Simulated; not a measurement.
# CaAlSiH: band edges against volume, part 2 of 4

Wanted: the band edges of CaAlSiH over a range of volumes. The cell was relaxed beforehand at this level; its volume lies 7.6 % under that of the starting entry.

DFT LDA, scalar-relativistic, plane waves, PAW.

So far. Step 2 (Tight relaxation): Little changed from the start: no atom moved by 0.005 Å and no cell edge by 0.1 %.

### 4. Bands over the whole zone, occupations Gaussian, smearing width 0.01 eV

A mesh of 12×12×10 points at fixed density shows where the extrema lie and feeds the interpolation.

Input file input.yaml:

```yaml
crystal:
  lattice:
    - [4.1226127597, 0.0, 0.0]
    - [-2.0613063798, 3.5702873799, 0.0]
    - [0.0, 0.0, 4.6501025858]
  atoms:
    - { symbol: Ca, position: [0.0, 0.0, 1.0010417363] }
    - { symbol: Al, position: [0.6666666667, 0.3333333333, 0.4583223904] }
    - { symbol: Si, position: [0.3333333333, 0.6666666667, 0.5673395819] }
    - { symbol: H, position: [0.6666666667, 0.3333333333, 0.0799962914] }
kpoints:
  mp_grid: { grid: [12, 12, 8] }
  band_path:
    path:
      - [[0.0, 0.0, 0.0], [0.5, 0.0, 0.0], [0.33333333, 0.33333333, 0.0], [0.0, 0.0, 0.0], [0.0, 0.0, 0.5], [0.5, 0.0, 0.5], [0.33333333, 0.33333333, 0.5], [0.0, 0.0, 0.5]]
      - [[0.5, 0.0, 0.5], [0.5, 0.0, 0.0]]
      - [[0.33333333, 0.33333333, 0.5], [0.33333333, 0.33333333, 0.0]]
    npoints: 8
hamiltonian:
  xc: lda
scf:
  occupations: { method: gaussian, width: 0.01 }
  n_extra_bands: 10
output:
  eigenvalues: true
  boltztrap: { nscf_kmesh: [12, 12, 10] }
checkpoint:
  read: start.run
  write: ck
  compress: false
  write_wavefunctions: false
  write_every: 100000
```

Command:

```bash
$ dft run input.yaml --threads 4 --pin off --max-ram 8192MiB --backend cpu --events-out ev --progress --plain --runs-dir out
```

Numbers of over 12 decimals in the logs are rounded to 6 here.

What it wrote:

```text
[...]
Crystal: 4 atoms, lattice volume = 68.444 Å³
Basis set: ecut = 420 eV, 1299 PW (Γ)
Bands: 19, of which v1, the nominal top of the filled ones, is band 9 counted from 1 (8 counted from 0)
Symmetry: 6 space group operations
[...]
k-points: 131 of 1152 (time reversal used)
[...]
Stability of the state it starts from, as read at its close in the unpolarized treatment: not read negative (Ritz values of 1 − χ₀K, real part plus size of imaginary part, from 1.0 to 1.0, by its mixing steps under the symmetry group of the SCF that read it)
[...]
SCF iter   3: F=-2911.542655 eV  HF=-2911.542655 eV  |F-HF|=9.46e-11  |Δ(HF+E_count)|=  1.91e-10  Δρ=6.12e-7  dr2=1.60e-10  ethr=3.86e-12  ⟨swp⟩=1.0  Hψ=5514  notcnv=0
SCF 1 converged in 3 iterations: F = -2911.542655 eV  dr2 = 1.60e-10
[...]
NSCF: frozen V_eff on 75 k-points
[...]
SCF converged after 3 iterations
Free energy (F): -2911.542655 eV
[...]
Internal energy: -2911.542655 eV  (E = F + TS)
E sigma→0 (E₀):  -2911.542655 eV
Fermi energy:    7.035506 eV
[...]
--- Band table (eV; the first three rows and the last of 131) ---
  k-point 0: bands = [... 5 lower, 2.3345, 4.9164, 5.8874, 5.8874, 8.3145, 9.3976, 9.3976, 10.1846, ... 6 higher]
  k-point 1: bands = [... 5 lower, 1.9432, 5.2896, 5.9449, 5.9449, 8.4322, 9.0110, 9.0110, 10.2616, ... 6 higher]
  k-point 2: bands = [... 5 lower, 1.1949, 5.9962, 6.0997, 6.0997, 8.5467, 8.5467, 8.7416, 9.7231, ... 6 higher]
  k-point 130: bands = [... 5 lower, 0.6059, 2.2722, 3.2964, 4.9403, 8.1529, 10.3381, 10.7546, 10.9117, ... 6 higher]
```

It took 6.9 s on 4 threads of Arm Neoverse V2, shared host; peak memory 0.48 GiB.

In the SCF lines HF is the Harris–Foulkes energy and dr2 the Hartree energy of the density residual, in eV; the loop may stop once dr2 is under the threshold and the program's other checks hold. Hψ counts applications of the Hamiltonian.

Electronic bands along the path, in eV, zero at the Fermi level of the run; v1 is the highest filled band, c1 the lowest empty one:

| point | v4 | v3 | v2 | v1 | c1 | c2 | c3 | c4 |
| --- | --- | --- | --- | --- | --- | --- | --- | --- |
| Γ | -4.70 | -2.12 | -1.15 | -1.15 | 1.28 | 2.36 | 2.36 | 3.15 |
| halfway | -5.26 | -2.90 | -1.74 | -1.70 | 0.72 | 2.31 | 2.52 | 2.78 |
| M | -6.99 | -3.43 | -2.09 | -1.12 | 0.12 | 1.71 | 2.13 | 2.26 |
| halfway | -6.95 | -3.82 | -2.68 | -1.04 | 0.59 | 1.68 | 2.56 | 3.17 |
| K | -7.07 | -4.38 | -2.78 | -1.00 | 0.48 | 2.06 | 2.86 | 3.95 |
| halfway | -5.45 | -2.96 | -2.41 | -1.57 | 1.70 | 1.77 | 1.89 | 3.08 |
| Γ | -4.70 | -2.12 | -1.15 | -1.15 | 1.28 | 2.36 | 2.36 | 3.15 |
| halfway | -5.84 | -1.04 | -0.94 | -0.94 | 1.51 | 1.51 | 1.71 | 2.69 |
| A | -6.77 | -0.66 | -0.66 | -0.12 | 1.13 | 1.13 | 1.93 | 1.93 |
| halfway | -6.27 | -3.50 | -1.73 | -1.47 | 1.08 | 2.29 | 2.55 | 3.20 |
| L | -6.20 | -4.97 | -2.37 | -2.29 | 0.84 | 2.42 | 3.70 | 3.74 |
| halfway | -6.26 | -4.87 | -3.14 | -2.23 | 1.70 | 2.18 | 3.58 | 3.83 |
| H | -6.43 | -4.76 | -3.74 | -2.10 | 1.12 | 3.30 | 3.72 | 3.88 |
| halfway | -6.14 | -3.78 | -2.42 | -1.59 | 1.84 | 2.53 | 2.68 | 2.77 |
| A | -6.77 | -0.66 | -0.66 | -0.12 | 1.13 | 1.13 | 1.93 | 1.93 |
| jump to L | -6.20 | -4.97 | -2.37 | -2.29 | 0.84 | 2.42 | 3.70 | 3.74 |
| halfway | -6.68 | -4.18 | -2.20 | -1.73 | 0.19 | 2.30 | 2.74 | 3.46 |
| M | -6.99 | -3.43 | -2.09 | -1.12 | 0.12 | 1.71 | 2.13 | 2.26 |
| jump to H | -6.43 | -4.76 | -3.74 | -2.10 | 1.12 | 3.30 | 3.72 | 3.88 |
| halfway | -6.82 | -4.09 | -3.85 | -1.64 | 2.07 | 2.17 | 2.94 | 3.23 |
| K | -7.07 | -4.38 | -2.78 | -1.00 | 0.48 | 2.06 | 2.86 | 3.95 |

The path shows an indirect gap of 0.23 eV (valence top at A, conduction bottom at M). The least direct gap is 1.24 eV.

### 5. Effective masses, occupations Gaussian, smearing width 0.01 eV

The curvature is taken from levels at small steps around each extremum, in 13 directions and at two step lengths.

input.yaml, the sections that differ from step 4:

```yaml
kpoints:
  mp_grid: { grid: [12, 12, 8] }
output:
  eigenvalues: true
  eigenstates:
    kpoints:
      - [0.0, 0.453600772, 0.177251479]
      - [0.005249074, 0.450976235, 0.177251479]
      - [0.0, 0.458146603, 0.177251479]
      - [0.0, 0.453600772, 0.183172173]
      - [0.003711656, 0.454959332, 0.177251479]
      - [0.003711656, 0.448530556, 0.177251479]
      - [0.003711656, 0.451744944, 0.181438042]
      - [0.003711656, 0.451744944, 0.173064915]
      [... 204 more points cut here ...]
# crystal, hamiltonian, scf, checkpoint: as in step 4
```

What it wrote:

```text
[...]
Crystal: 4 atoms, lattice volume = 68.444 Å³
Basis set: ecut = 420 eV, 1299 PW (Γ)
Bands: 19, of which v1, the nominal top of the filled ones, is band 9 counted from 1 (8 counted from 0)
Symmetry: 6 space group operations
[...]
k-points: 131 of 1152 (time reversal used)
[...]
SCF iter   3: F=-2911.542655 eV  HF=-2911.542655 eV  |F-HF|=9.46e-11  |Δ(HF+E_count)|=  1.91e-10  Δρ=6.12e-7  dr2=1.60e-10  ethr=3.86e-12  ⟨swp⟩=1.0  Hψ=5514  notcnv=0
SCF 1 converged in 3 iterations: F = -2911.542655 eV  dr2 = 1.60e-10
[...]
SCF converged after 3 iterations
Free energy (F): -2911.542655 eV
[...]
Internal energy: -2911.542655 eV  (E = F + TS)
E sigma→0 (E₀):  -2911.542655 eV
Fermi energy:    7.035506 eV
[...]
--- Band table (eV; the first three rows and the last of 131) ---
  k-point 0: bands = [... 5 lower, 2.3345, 4.9164, 5.8874, 5.8874, 8.3145, 9.3976, 9.3976, 10.1846, ... 6 higher]
  k-point 1: bands = [... 5 lower, 1.9432, 5.2896, 5.9449, 5.9449, 8.4322, 9.0110, 9.0110, 10.2616, ... 6 higher]
  k-point 2: bands = [... 5 lower, 1.1949, 5.9962, 6.0997, 6.0997, 8.5467, 8.5467, 8.7416, 9.7231, ... 6 higher]
  k-point 130: bands = [... 5 lower, 0.6059, 2.2722, 3.2964, 4.9403, 8.1529, 10.3381, 10.7546, 10.9117, ... 6 higher]
```

Elapsed: 7.6 s, on 4 threads; peak memory 0.48 GiB.

Numbers from this step:

* gap: 0.185 eV
* least direct gap at the extrema: 1.236 eV

Principal masses from central differences at 0.008 and 0.03 1/Å; none where several bands meet, where no mass tensor could be fitted or where the gap at the point is too small for a parabola. Band extrema:

| band | point | k1 | k2 | k3 | valleys in the zone | degeneracy | E - E_VBM (eV) | direct gap there (eV) | m1 (m_e) | m2 (m_e) | m3 (m_e) | DOS mass of one valley (m_e) | conductivity mass (m_e) | non-parabolicity (1/eV) |
| --- | --- | --- | --- | --- | --- | --- | --- | --- | --- | --- | --- | --- | --- | --- |
| conduction | (0,0.45,0.18) | 0 | 0.4536 | 0.1773 | 6 | 1 | 0.185 | 1.398 | 0.122 | 0.444 | 0.65 | 0.327 | 0.25 | - |
| conduction | M | 0 | -0.5 | 0 | 3 | 1 | 0.2301 | 1.236 | 0.185 | 0.432 | 6.58 | 0.807 | 0.381 | - |
| conduction | K | 0.3333 | 0.3333 | 0 | 2 | 1 | 0.5913 | 1.479 | 0.19 | 0.844 | 0.852 | 0.515 | 0.394 | - |
| valence | A | 0 | 0 | -0.5 | 1 | 1 | 0 | 1.248 | 0.245 | 0.245 | 0.339 | 0.273 | 0.27 | - |

Cartesian directions of the cell. Directional masses, by row:

| band | point | branch from the edge | offset from the edge (eV) | m along 100 (m_e) | m along 010 (m_e) | m along 001 (m_e) | m along 110 (m_e) | m along 101 (m_e) | m along 011 (m_e) | m along 111 (m_e) |
| --- | --- | --- | --- | --- | --- | --- | --- | --- | --- | --- |
| conduction | (0,0.45,0.18) | 1 | 0 | 0.122 | 0.47 | 0.596 | 0.193 | 0.202 | 0.461 | 0.239 |
| conduction | M | 1 | 0 | 0.185 | 0.606 | 1.25 | 0.283 | 0.322 | 0.448 | 0.304 |
| conduction | K | 1 | 0 | 0.843 | 0.845 | 0.19 | 0.844 | 0.311 | 0.312 | 0.394 |
| valence | A | 1 | 0 | 0.245 | 0.245 | 0.338 | 0.245 | 0.285 | 0.285 | 0.27 |

At V/V0 = 1.06 the gap is 0.18 eV, from A to k = (0, 0.45, 0.18).

### 6. Another volume, V/V0 1.03

The next volume of the series.

The cell differs from the one that the last finished run ended in (c 4.650 → 4.502 Å; other edges change by under 0.2 %).

Input file input.yaml:

```yaml
crystal:
  lattice:
    - [4.1302165541, 0.0, 0.0]
    - [-2.065108277, 3.576872459, 0.0]
    - [0.0, 0.0, 4.5018739778]
  atoms:
    - { symbol: Ca, position: [0.0, 0.0, 1.007062811] }
    - { symbol: Al, position: [0.6666666667, 0.3333333333, 0.464156216] }
    - { symbol: Si, position: [0.3333333333, 0.6666666667, 0.565908571] }
    - { symbol: H, position: [0.6666666667, 0.3333333333, 0.069572402] }
kpoints:
  mp_grid: { grid: [12, 12, 8] }
hamiltonian:
  xc: lda
scf:
  occupations: { method: gaussian, width: 0.02 }
output:
  forces: true
  stress: true
  eigenvalues: true
relax:
  adjacent_minimum: "off"
  f_tol: 0.001
  max_steps: 60
  cell: { stress_tol: 0.02, fix: [volume] }
```

What it wrote:

```text
[...]
Crystal: 4 atoms, lattice volume = 66.507 Å³
Basis set: ecut = 420 eV, 1275 PW (Γ)
Bands: 13, of which v1, the nominal top of the filled ones, is band 9 counted from 1 (8 counted from 0)
Symmetry: 6 space group operations
[...]
k-points: 131 of 1152 (time reversal used)
[...]
--- Relaxed structure (6 steps of the walk, 5 accepted, 1 SCFs on fresh bases) ---
[...]
cell:  # Å, volume = 66.5073 Å³
    - [4.105295, -2.86932586403293e-11, 0]
    - [-2.052647, 3.555289, 0]
    - [0, 0, 4.556699]
  atoms:
[...]
- { symbol: Al, position: [0.666667, 0.333333, 0.460792] }
    - { symbol: Si, position: [0.333333, 0.666667, 0.566886] }
    - { symbol: H, position: [0.666667, 0.333333, 0.074987] }
[key lines of the parts left out:]
SCF converged after 6 iterations
Free energy (F): -2911.567800 eV
Fermi energy:    7.350737 eV
P = ⅓ Tr σ = -1.4318 GPa (-14.318 kbar)
```

The job ended after 21 s (4 threads; peak memory 0.48 GiB; 79 s of CPU time).

The steps of the relaxation:

| step | energy less that of the first step (eV) | largest force component (eV/Å) | pressure (GPa) | volume (Å³) |
| --- | --- | --- | --- | --- |
| 1 | 0.0000 | 0.0796 | -2.05 | 66.51 |
| 2 | -0.0034 | 0.0625 | -1.55 | 66.51 |
| 3 | -0.0030 | 0.0729 | -1.36 | 66.51 |
| 4 | -0.0039 | 0.0132 | -1.45 | 66.51 |
| 5 | -0.0039 | 0.0017 | -1.43 | 66.51 |
| 6 | -0.0039 | 0.0004 | -1.43 | 66.51 |
| 7* | -0.0040 | 0.0004 | -1.43 | 66.51 |

Relaxation steps marked * repeat the geometry before them on a plane-wave basis chosen anew for their cell, so energy and pressure can jump there. Relaxation step 3 was tried and not accepted.

Forces are held to the 6 operations that the run works with; a distortion that breaks them can't arise in this run.

| conventional cell, symmetrised | before | after | change |
| --- | --- | --- | --- |
| a (Å) | 4.130 | 4.105 | -0.6 % |
| b (Å) | 4.130 | 4.105 | -0.6 % |
| c (Å) | 4.502 | 4.557 | +1.2 % |
| volume (Å³/atom) | 16.63 | 16.63 | +0.0 % |

The atoms that moved most (Å, as changes of fractional coordinates times the final cell):

| atom | dx | dy | dz | length |
| --- | --- | --- | --- | --- |
| H4 | 0.000 | 0.000 | 0.025 | 0.025 |
| Al2 | 0.000 | 0.000 | -0.015 | 0.015 |
| Ca1 | 0.000 | 0.000 | -0.014 | 0.014 |

The relaxation ends with a largest force component of 3.8e-4 eV/Å.

### 7. Bands over the whole zone, occupations Gaussian, smearing width 0.01 eV (run 2)

Input file input.yaml:

```yaml
crystal:
  lattice:
    - [4.1052945463, 0.0, 0.0]
    - [-2.0526472731, 3.5552893671, 0.0]
    - [0.0, 0.0, 4.5566989316]
  atoms:
    - { symbol: Ca, position: [0.0, 0.0, 1.0040349996] }
    - { symbol: Al, position: [0.6666666667, 0.3333333333, 0.4607920164] }
    - { symbol: Si, position: [0.3333333333, 0.6666666667, 0.5668861049] }
    - { symbol: H, position: [0.6666666667, 0.3333333333, 0.0749868791] }
kpoints:
  mp_grid: { grid: [12, 12, 8] }
  band_path:
    path:
      - [[0.0, 0.0, 0.0], [0.5, 0.0, 0.0], [0.33333333, 0.33333333, 0.0], [0.0, 0.0, 0.0], [0.0, 0.0, 0.5], [0.5, 0.0, 0.5], [0.33333333, 0.33333333, 0.5], [0.0, 0.0, 0.5]]
      - [[0.5, 0.0, 0.5], [0.5, 0.0, 0.0]]
      - [[0.33333333, 0.33333333, 0.5], [0.33333333, 0.33333333, 0.0]]
    npoints: 8
hamiltonian:
  xc: lda
scf:
  occupations: { method: gaussian, width: 0.01 }
  n_extra_bands: 10
output:
  eigenvalues: true
  boltztrap: { nscf_kmesh: [12, 12, 10] }
checkpoint:
  read: start.run
  write: ck
  compress: false
  write_wavefunctions: false
  write_every: 100000
```

What it wrote:

```text
[...]
Crystal: 4 atoms, lattice volume = 66.507 Å³
Basis set: ecut = 420 eV, 1299 PW (Γ)
Bands: 19, of which v1, the nominal top of the filled ones, is band 9 counted from 1 (8 counted from 0)
Symmetry: 6 space group operations
[...]
k-points: 131 of 1152 (time reversal used)
[...]
--- Band table (eV; the first three rows and the last of 131) ---
  k-point 0: bands = [... 5 lower, 2.6607, 5.2384, 6.0697, 6.0697, 8.5510, 9.6376, 9.6376, 10.5201, ... 6 higher]
  k-point 1: bands = [... 5 lower, 2.2457, 5.6200, 6.1314, 6.1314, 8.6863, 9.2434, 9.2434, 10.6285, ... 6 higher]
  k-point 2: bands = [... 5 lower, 1.4542, 6.2982, 6.2982, 6.3299, 8.7622, 8.7622, 9.0441, 10.0403, ... 6 higher]
  k-point 130: bands = [... 5 lower, 0.8548, 2.4303, 3.5117, 5.1601, 8.4911, 10.7182, 11.1278, 11.3092, ... 6 higher]
[key lines of the parts left out:]
SCF converged after 3 iterations
Free energy (F): -2911.567800 eV
Fermi energy:    7.351688 eV
```

It took 7.1 s on 4 threads; peak memory 0.47 GiB; 27 s of CPU time.

The electronic bands at the labelled points (eV, zero at the Fermi level of the run; v1 is the highest filled band, c1 the lowest empty one):

| point | v4 | v3 | v2 | v1 | c1 | c2 | c3 | c4 |
| --- | --- | --- | --- | --- | --- | --- | --- | --- |
| Γ | -4.69 | -2.11 | -1.28 | -1.28 | 1.20 | 2.29 | 2.29 | 3.17 |
| halfway | -5.32 | -2.95 | -1.82 | -1.76 | 0.66 | 2.36 | 2.52 | 2.84 |
| M | -7.13 | -3.44 | -2.21 | -1.19 | 0.10 | 1.76 | 2.22 | 2.26 |
| halfway | -7.09 | -3.93 | -2.68 | -1.08 | 0.54 | 1.65 | 2.65 | 3.23 |
| K | -7.21 | -4.53 | -2.74 | -1.02 | 0.40 | 2.11 | 2.79 | 4.09 |
| halfway | -5.53 | -3.03 | -2.48 | -1.60 | 1.66 | 1.75 | 1.86 | 3.13 |
| Γ | -4.69 | -2.11 | -1.28 | -1.28 | 1.20 | 2.29 | 2.29 | 3.17 |
| halfway | -5.90 | -1.05 | -1.05 | -1.02 | 1.41 | 1.41 | 1.69 | 2.69 |
| A | -6.89 | -0.75 | -0.75 | -0.10 | 1.02 | 1.02 | 1.85 | 1.85 |
| halfway | -6.37 | -3.61 | -1.85 | -1.54 | 1.01 | 2.25 | 2.64 | 3.16 |
| L | -6.26 | -5.11 | -2.46 | -2.42 | 0.79 | 2.52 | 3.70 | 3.89 |
| halfway | -6.32 | -5.02 | -3.25 | -2.33 | 1.74 | 2.14 | 3.63 | 3.97 |
| H | -6.50 | -4.92 | -3.84 | -2.19 | 1.14 | 3.37 | 3.78 | 3.96 |
| halfway | -6.24 | -3.90 | -2.53 | -1.68 | 1.80 | 2.49 | 2.71 | 2.78 |
| A | -6.89 | -0.75 | -0.75 | -0.10 | 1.02 | 1.02 | 1.85 | 1.85 |
| jump to L | -6.26 | -5.11 | -2.46 | -2.42 | 0.79 | 2.52 | 3.70 | 3.89 |
| halfway | -6.81 | -4.24 | -2.32 | -1.79 | 0.13 | 2.39 | 2.74 | 3.61 |
| M | -7.13 | -3.44 | -2.21 | -1.19 | 0.10 | 1.76 | 2.22 | 2.26 |
| jump to H | -6.50 | -4.92 | -3.84 | -2.19 | 1.14 | 3.37 | 3.78 | 3.96 |
| halfway | -6.94 | -4.22 | -3.92 | -1.70 | 2.11 | 2.23 | 3.05 | 3.21 |
| K | -7.21 | -4.53 | -2.74 | -1.02 | 0.40 | 2.11 | 2.79 | 4.09 |

The path shows an indirect gap of 0.18 eV (valence top at A, conduction bottom between L and M). The least direct gap is 1.12 eV.

### 8. Curvature at the band edges, occupations Gaussian, smearing width 0.01 eV

input.yaml, the sections that differ from step 7:

```yaml
kpoints:
  mp_grid: { grid: [12, 12, 8] }
output:
  eigenvalues: true
  eigenstates:
    kpoints:
      - [0.0, 0.453763858, 0.189497217]
      - [0.005227023, 0.451150347, 0.189497217]
      - [0.0, 0.458290593, 0.189497217]
      - [0.0, 0.453763858, 0.195298987]
      - [0.003696064, 0.455116712, 0.189497217]
      - [0.003696064, 0.448714942, 0.189497217]
      - [0.003696064, 0.451915827, 0.193599688]
      - [0.003696064, 0.451915827, 0.185394747]
      [... 204 more points cut here ...]
# crystal, hamiltonian, scf, checkpoint: as in step 7
```

What it wrote:

```text
[...]
Crystal: 4 atoms, lattice volume = 66.507 Å³
Basis set: ecut = 420 eV, 1299 PW (Γ)
Bands: 19, of which v1, the nominal top of the filled ones, is band 9 counted from 1 (8 counted from 0)
Symmetry: 6 space group operations
[...]
k-points: 131 of 1152 (time reversal used)
[...]
--- Band table (eV; the first three rows and the last of 131) ---
  k-point 0: bands = [... 5 lower, 2.6607, 5.2384, 6.0697, 6.0697, 8.5510, 9.6376, 9.6376, 10.5201, ... 6 higher]
  k-point 1: bands = [... 5 lower, 2.2457, 5.6200, 6.1314, 6.1314, 8.6863, 9.2434, 9.2434, 10.6285, ... 6 higher]
  k-point 2: bands = [... 5 lower, 1.4542, 6.2982, 6.2982, 6.3299, 8.7622, 8.7622, 9.0441, 10.0403, ... 6 higher]
  k-point 130: bands = [... 5 lower, 0.8548, 2.4303, 3.5117, 5.1601, 8.4911, 10.7182, 11.1278, 11.3092, ... 6 higher]
[key lines of the parts left out:]
SCF converged after 3 iterations
Free energy (F): -2911.567800 eV
Fermi energy:    7.351688 eV
```

Elapsed: 7.5 s, on 4 threads; peak memory 0.47 GiB; 29 s of CPU time.

Principal masses from central differences at 0.008 and 0.03 1/Å; none where several bands meet, where no mass tensor could be fitted or where the gap at the point is too small for a parabola. Band extrema:

| band | point | k1 | k2 | k3 | valleys in the zone | degeneracy | E - E_VBM (eV) | direct gap there (eV) | m1 (m_e) | m2 (m_e) | m3 (m_e) | DOS mass of one valley (m_e) | conductivity mass (m_e) | non-parabolicity (1/eV) |
| --- | --- | --- | --- | --- | --- | --- | --- | --- | --- | --- | --- | --- | --- | --- |
| conduction | (0,0.45,0.19) | 0 | 0.4538 | 0.1895 | 6 | 1 | 0.1264 | 1.461 | 0.122 | 0.455 | 0.563 | 0.315 | 0.246 | - |
| conduction | M | 0 | -0.5 | 0 | 3 | 1 | 0.1973 | 1.284 | 0.203 | 0.468 | 5.19 | 0.79 | 0.413 | - |
| conduction | K | 0.3333 | 0.3333 | 0 | 2 | 1 | 0.4959 | 1.42 | 0.18 | 0.753 | 0.753 | 0.467 | 0.366 | - |
| valence | A | 0 | 0 | -0.5 | 1 | 1 | 0 | 1.123 | 0.21 | 0.21 | 0.36 | 0.251 | 0.244 | - |

At V/V0 = 1.03 the gap is 0.13 eV, from A to k = (0, 0.45, 0.19), against 0.18 eV (A to k = (0, 0.45, 0.18)) at 1.06.

[end of part 2 of 4]

[Launcher and loader lines and one remark on files are left out of these logs.]

[Logs are printed without paths, hosts, clocks, repeated set-up lines and the standing remarks that a program may print on its own settings, such as how far it seeks lower states.]

[Hosts, paths, dates, database ids (printed as entryN), source tags and the programs' standing remarks are cut or masked in the printed files.]
